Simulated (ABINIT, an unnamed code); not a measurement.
# A GW chain in ABINIT: BaTe (Fm-3m), part 3 of 3

Aim: the G0W0 gap of BaTe (Fm-3m) on PBE, step by step.

ABINIT 10.8.3.22 (patched build); PBE and many-body steps on it, plane waves. Known limits of the many-body steps: not at the basis limit; exchange with frozen shells missing; no spin-orbit coupling; coarse k mesh.

So far. Step 4 (Empty states on the mesh, 2×2×2 mesh, 165 bands): On this mesh the gap is 1.541 eV. Step 5 (Screening, 2×2×2 mesh, 151 bands, screening to 176.9 eV): Local fields lower ε∞ by 17 %. On a Γ-centred mesh this coarse the value itself is usually too large, while a short band sum pulls it down.

The database entry behind the starting cell differs from later determinations by our own check (about 0.2 % short), so it need not match the best structure at ambient conditions.

## 6. Self-energy, 2×2×2 mesh, 151 bands, screening to 176.9 eV

The self-energy is evaluated for the states that the input lists, and the levels follow from it, in one-shot runs by the linearised quasiparticle equation.

This step: G0W0 on PBE, plane waves, norm-conserving pseudopotentials.

Contents of run.abi:

```
acell 3*1.0 Angstrom
rprim 
  -0.000000000000 3.493000000000 3.493000000000
  3.493000000000 -0.000000000000 3.493000000000
  3.493000000000 3.493000000000 -0.000000000000
ntypat 2
znucl 56 52
natom 2
typat 1 2
xred 
  0.000000000000 0.000000000000 0.000000000000
  0.500000000000 0.500000000000 0.500000000000
pp_dirpath "pseudos"
pseudos "Ba.upf, Te.upf"
ecut 34
ngkpt 2 2 2
nshiftk 1
shiftk 0 0 0
kptopt 1
chksymbreak 0
istwfk *1
occopt 1
irdwfk 1
optdriver 4
nband 151
gwcalctyp 0
ecutsigx 34
symsigma 1
nkptgw 2
kptgw 
  0.0000000000 0.0000000000 0.0000000000
  0.5000000000 0.5000000000 0.0000000000
bdgw 
  11 17
  12 15
ecuteps 6.5
irdscr 1
ppmodel 1
indata_prefix "in"
outdata_prefix "out"
tmpdata_prefix "tmp"
```

Run with:

```sh
> abinit run.abi > log
```

Numbers of over 12 decimals in the logs are rounded to 6 here.

What it wrote:

```text
.Version 10.8.3.22 of ABINIT. v10.8.2 released Aug 2026.

 Symmetries : space group Fm -3 m (#225); Bravais cF (face-center cubic)
[... echo of the input left out ...]
== DATASET  1 ==================================================================
-   mpi_nproc: 1, omp_nthreads: -1 (-1 if OMP is not activated)

--- !DatasetInfo
iteration_state: {dtset: 1, }
dimensions: {natom: 2, nkpt: 3, mband: 151, nsppol: 1, nspinor: 1, nspden: 1, mpw: 5577, }
cutoff_energies: {ecut:  34.0, pawecutdg:  -1.0, }
electrons: {nelect:   2.60000000E+01, charge:   0.00000000E+00, occopt:   1.00000000E+00, tsmear:   1.00000000E-02, }

 SIGMA: Calculation of the GW corrections

 Based on a program developped by R.W. Godby, V. Olevano, G. Onida, and L. Reining.
 Incorporated in ABINIT by V. Olevano, G.-M. Rignanese, and M. Torrent.
.Using double precision arithmetic ; gwpc =  8

[... cell and pseudopotentials left out ...]
--------------------------------------------------------------------------------

 ==== K-mesh for the wavefunctions ====
 Number of points in the irreducible wedge :     3
[... list of points left out ...]
 Together with 48 symmetry operations and time-reversal symmetry
 yields     8 points in the full Brillouin Zone.

 ==== Q-mesh for screening function ====
 Number of points in the irreducible wedge :     3
[... list of points left out ...]
 Together with 48 symmetry operations and time-reversal symmetry
 yields     8 points in the full Brillouin Zone.

 vcoul_init : cutoff-mode = AUXILIARY_FUNCTION
 q-points for optical limit:   1
     1)      0.000010    0.000020    0.000030
 setmesh: FFT mesh size selected  =    50x   50x   50
          total number of points  =       125000

 Number of electrons calculated from density =   26.0000; Expected =   26.0000
 average of density, n =  0.045201
 r_s =    1.7415
 omega_plasma =   20.5084 [eV]

 === KS Band Gaps ===
  >>>> For spin  1
   Minimum direct gap =   1.9141 [eV], located at k-point      :   0.5000  0.5000  0.0000
   Fundamental gap    =   1.5408 [eV], Top of valence bands at :   0.0000  0.0000  0.0000
                                       Bottom of conduction at :   0.5000  0.5000  0.0000
 SIGMA fundamental parameters:
 PLASMON POLE MODEL  1
 number of plane-waves for SigmaX                 5577
 number of plane-waves for SigmaC and W            459
 number of plane-waves for wavefunctions          5577
 number of bands                                   151
 number of independent spin polarizations            1
 number of spinorial components                      1
 number of k-points in IBZ                           3
 number of q-points in IBZ                           3
 number of symmetry operations                      48
 number of k-points in BZ                            8
 number of q-points in BZ                            8
 number of frequencies for dSigma/dE                 9
 frequency step for dSigma/dE [eV]                0.25
 number of omega for Sigma on real axis              0
 max omega for Sigma on real axis  [eV]           0.00
 zcut for avoiding poles [eV]                     0.10

 EPSILON^-1 parameters (SCR file):
 dimension of the eps^-1 matrix on file            459
 dimension of the eps^-1 matrix used               459
 number of plane-waves for wavefunctions          5577
 number of bands                                   151
 number of q-points in IBZ                           3
 number of frequencies                               2
 number of real frequencies                          1
 number of imag frequencies                          1

 matrix elements of self-energy operator (all in [eV])

 Perturbative Calculation

--- !SelfEnergy_ee
iteration_state: {dtset: 1, }
kpoint     : [   0.000,    0.000,    0.000, ]
spin       : 1
KS_gap     :    2.952
QP_gap     :    4.088
Delta_QP_KS:    1.137
data: !SigmaeeData |
     Band     E0 <VxcDFT>   SigX SigC(E0)      Z dSigC/dE  Sig(E)    E-E0       E
       11   3.636 -11.650 -14.560   1.752   0.796  -0.256 -12.572  -0.923   2.713
       12   3.636 -11.650 -14.560   1.752   0.796  -0.256 -12.572  -0.923   2.713
       13   3.636 -11.650 -14.560   1.752   0.796  -0.256 -12.572  -0.923   2.713
       14   6.588  -8.112  -4.136  -3.715   0.819  -0.221  -7.898   0.214   6.802
       15   6.594  -8.447  -4.047  -3.796   0.812  -0.232  -7.957   0.490   7.084
       16   6.594  -8.447  -4.047  -3.796   0.812  -0.232  -7.957   0.490   7.084
       17   6.594  -8.447  -4.047  -3.796   0.812  -0.232  -7.957   0.490   7.084

--- !SelfEnergy_ee
iteration_state: {dtset: 1, }
kpoint     : [   0.500,    0.500,    0.000, ]
spin       : 1
KS_gap     :    1.914
QP_gap     :    3.138
Delta_QP_KS:    1.223
data: !SigmaeeData |
     Band     E0 <VxcDFT>   SigX SigC(E0)      Z dSigC/dE  Sig(E)    E-E0       E
       12   3.263 -11.355 -14.238   1.734   0.796  -0.256 -12.270  -0.915   2.347
       13   3.263 -11.355 -14.238   1.734   0.796  -0.256 -12.270  -0.915   2.347
       14   5.177  -7.544  -3.643  -3.523   0.816  -0.225  -7.236   0.308   5.485
       15   8.114 -10.441  -5.557  -3.920   0.808  -0.237  -9.661   0.780   8.893

== END DATASET(S) ==============================================================
================================================================================

 -outvars: echo values of variables after computation  --------
           etotal      0.0000000000E+00
            nband         151
             nkpt           3
          spgroup         225
 [... the other variables as echoed above ...]

 Calculation completed.
```

Numbers from this step:

* G0W0 gap on the points computed: 2.772 eV
* starting gap on the mesh: 1.541 eV
* k of the valence top: 0, 0, 0
* k of the conduction bottom: 0.5, 0.5, 0
* Z at the valence top: 0.796
* Z at the conduction bottom: 0.816
* least direct G0W0 gap on the computed points: 3.138 eV

The gap on the mesh goes from 1.54 eV to 2.77 eV, a correction of +1.23 eV.

Limits: finite bands, cutoff and mesh; exchange with frozen shells missing; no spin-orbit coupling; coarse k mesh. v1 is the top filled band, c1 the lowest empty one. Levels before and after the correction, in eV, zero at the valence-band top of each column:

```
           conduction bottom  valence top
Kohn-Sham               1.54         0.00
     G0W0               2.77         0.00
```

```
                       level  energy (eV)
Kohn-Sham            Γ v3-v1        0.000
Kohn-Sham               Γ c1        2.952
Kohn-Sham            Γ c2-c4        2.958
Kohn-Sham  (0.5 0.5 0) v2-v1       -0.373
Kohn-Sham     (0.5 0.5 0) c1        1.541
Kohn-Sham     (0.5 0.5 0) c2        4.478
     G0W0            Γ v3-v1        0.000
     G0W0               Γ c1        4.089
     G0W0            Γ c2-c4        4.371
     G0W0  (0.5 0.5 0) v2-v1       -0.366
     G0W0     (0.5 0.5 0) c1        2.772
     G0W0     (0.5 0.5 0) c2        6.180
```

## 8. Summary of results

```
PBE gap              : 1.54 eV, indirect
G0W0 gap on the mesh : 2.77 eV
GW settings          : 2×2×2 mesh, 151 bands, screening to 176.9 eV, Godby-Needs plasmon pole
known limits         : not at the basis limit; exchange with frozen shells missing; no spin-orbit coupling; coarse k mesh
```

What this shows: G0W0 moves the gap on the mesh from 1.54 eV to 2.77 eV (+1.23 eV), with Z of 0.80 and 0.82 at the edges. Local fields lower the RPA ε∞ on this mesh from 13.86 to 11.46; a Γ-centred mesh this coarse tends to raise both, most where the direct gap is narrow, while a short band sum lowers them. Only 2 of the mesh's irreducible points were corrected, so a valley elsewhere could overtake. Bands and cutoff are finite, so the gap is not at the basis limit. The miss can reach some tenths of an eV and take either sign; the mesh is an error of its own. In the G0W0 run levels were corrected at 2 k points alone, so a gap called «on the mesh» is the least over those, and an edge elsewhere would be missed. The 2×2×2 mesh is coarse for this cell, which bears on the long-range parts of exchange and screening. The norm-conserving file of at least one element keeps a d shell over frozen s and p shells of the same row. Exchange with those shells is missing from the self-energy, an error of 0.3 to 0.9 eV in cases checked, whose sign depends on which edge lies on those atoms. The many-body steps are scalar-relativistic: spin-orbit coupling is not in them.

[Paths, hosts, dates, memory and timing lines, banners, echoed tables and standing remarks are left out of the program output.]

[Logs are printed without paths, hosts, clocks, repeated set-up lines and the standing remarks that a program may print on its own settings, such as how far it seeks lower states.]

[Runs of the session that timed out or met a known fault of the program may be left out.]

[Hosts, paths, dates, database ids (printed as entryN), source tags and the programs' standing remarks are cut or masked in the printed files.]

[G0W0 gaps are taken among the corrected bands and points alone; a level outside them can change the order at an edge.]

[Where the unnamed code stands beside ABINIT at settings called matched, ABINIT's density can come from a denser mesh and the files from another edition; pairs whose starting gaps differed by over 0.03 eV were left out, so agreement reads better than it is.]
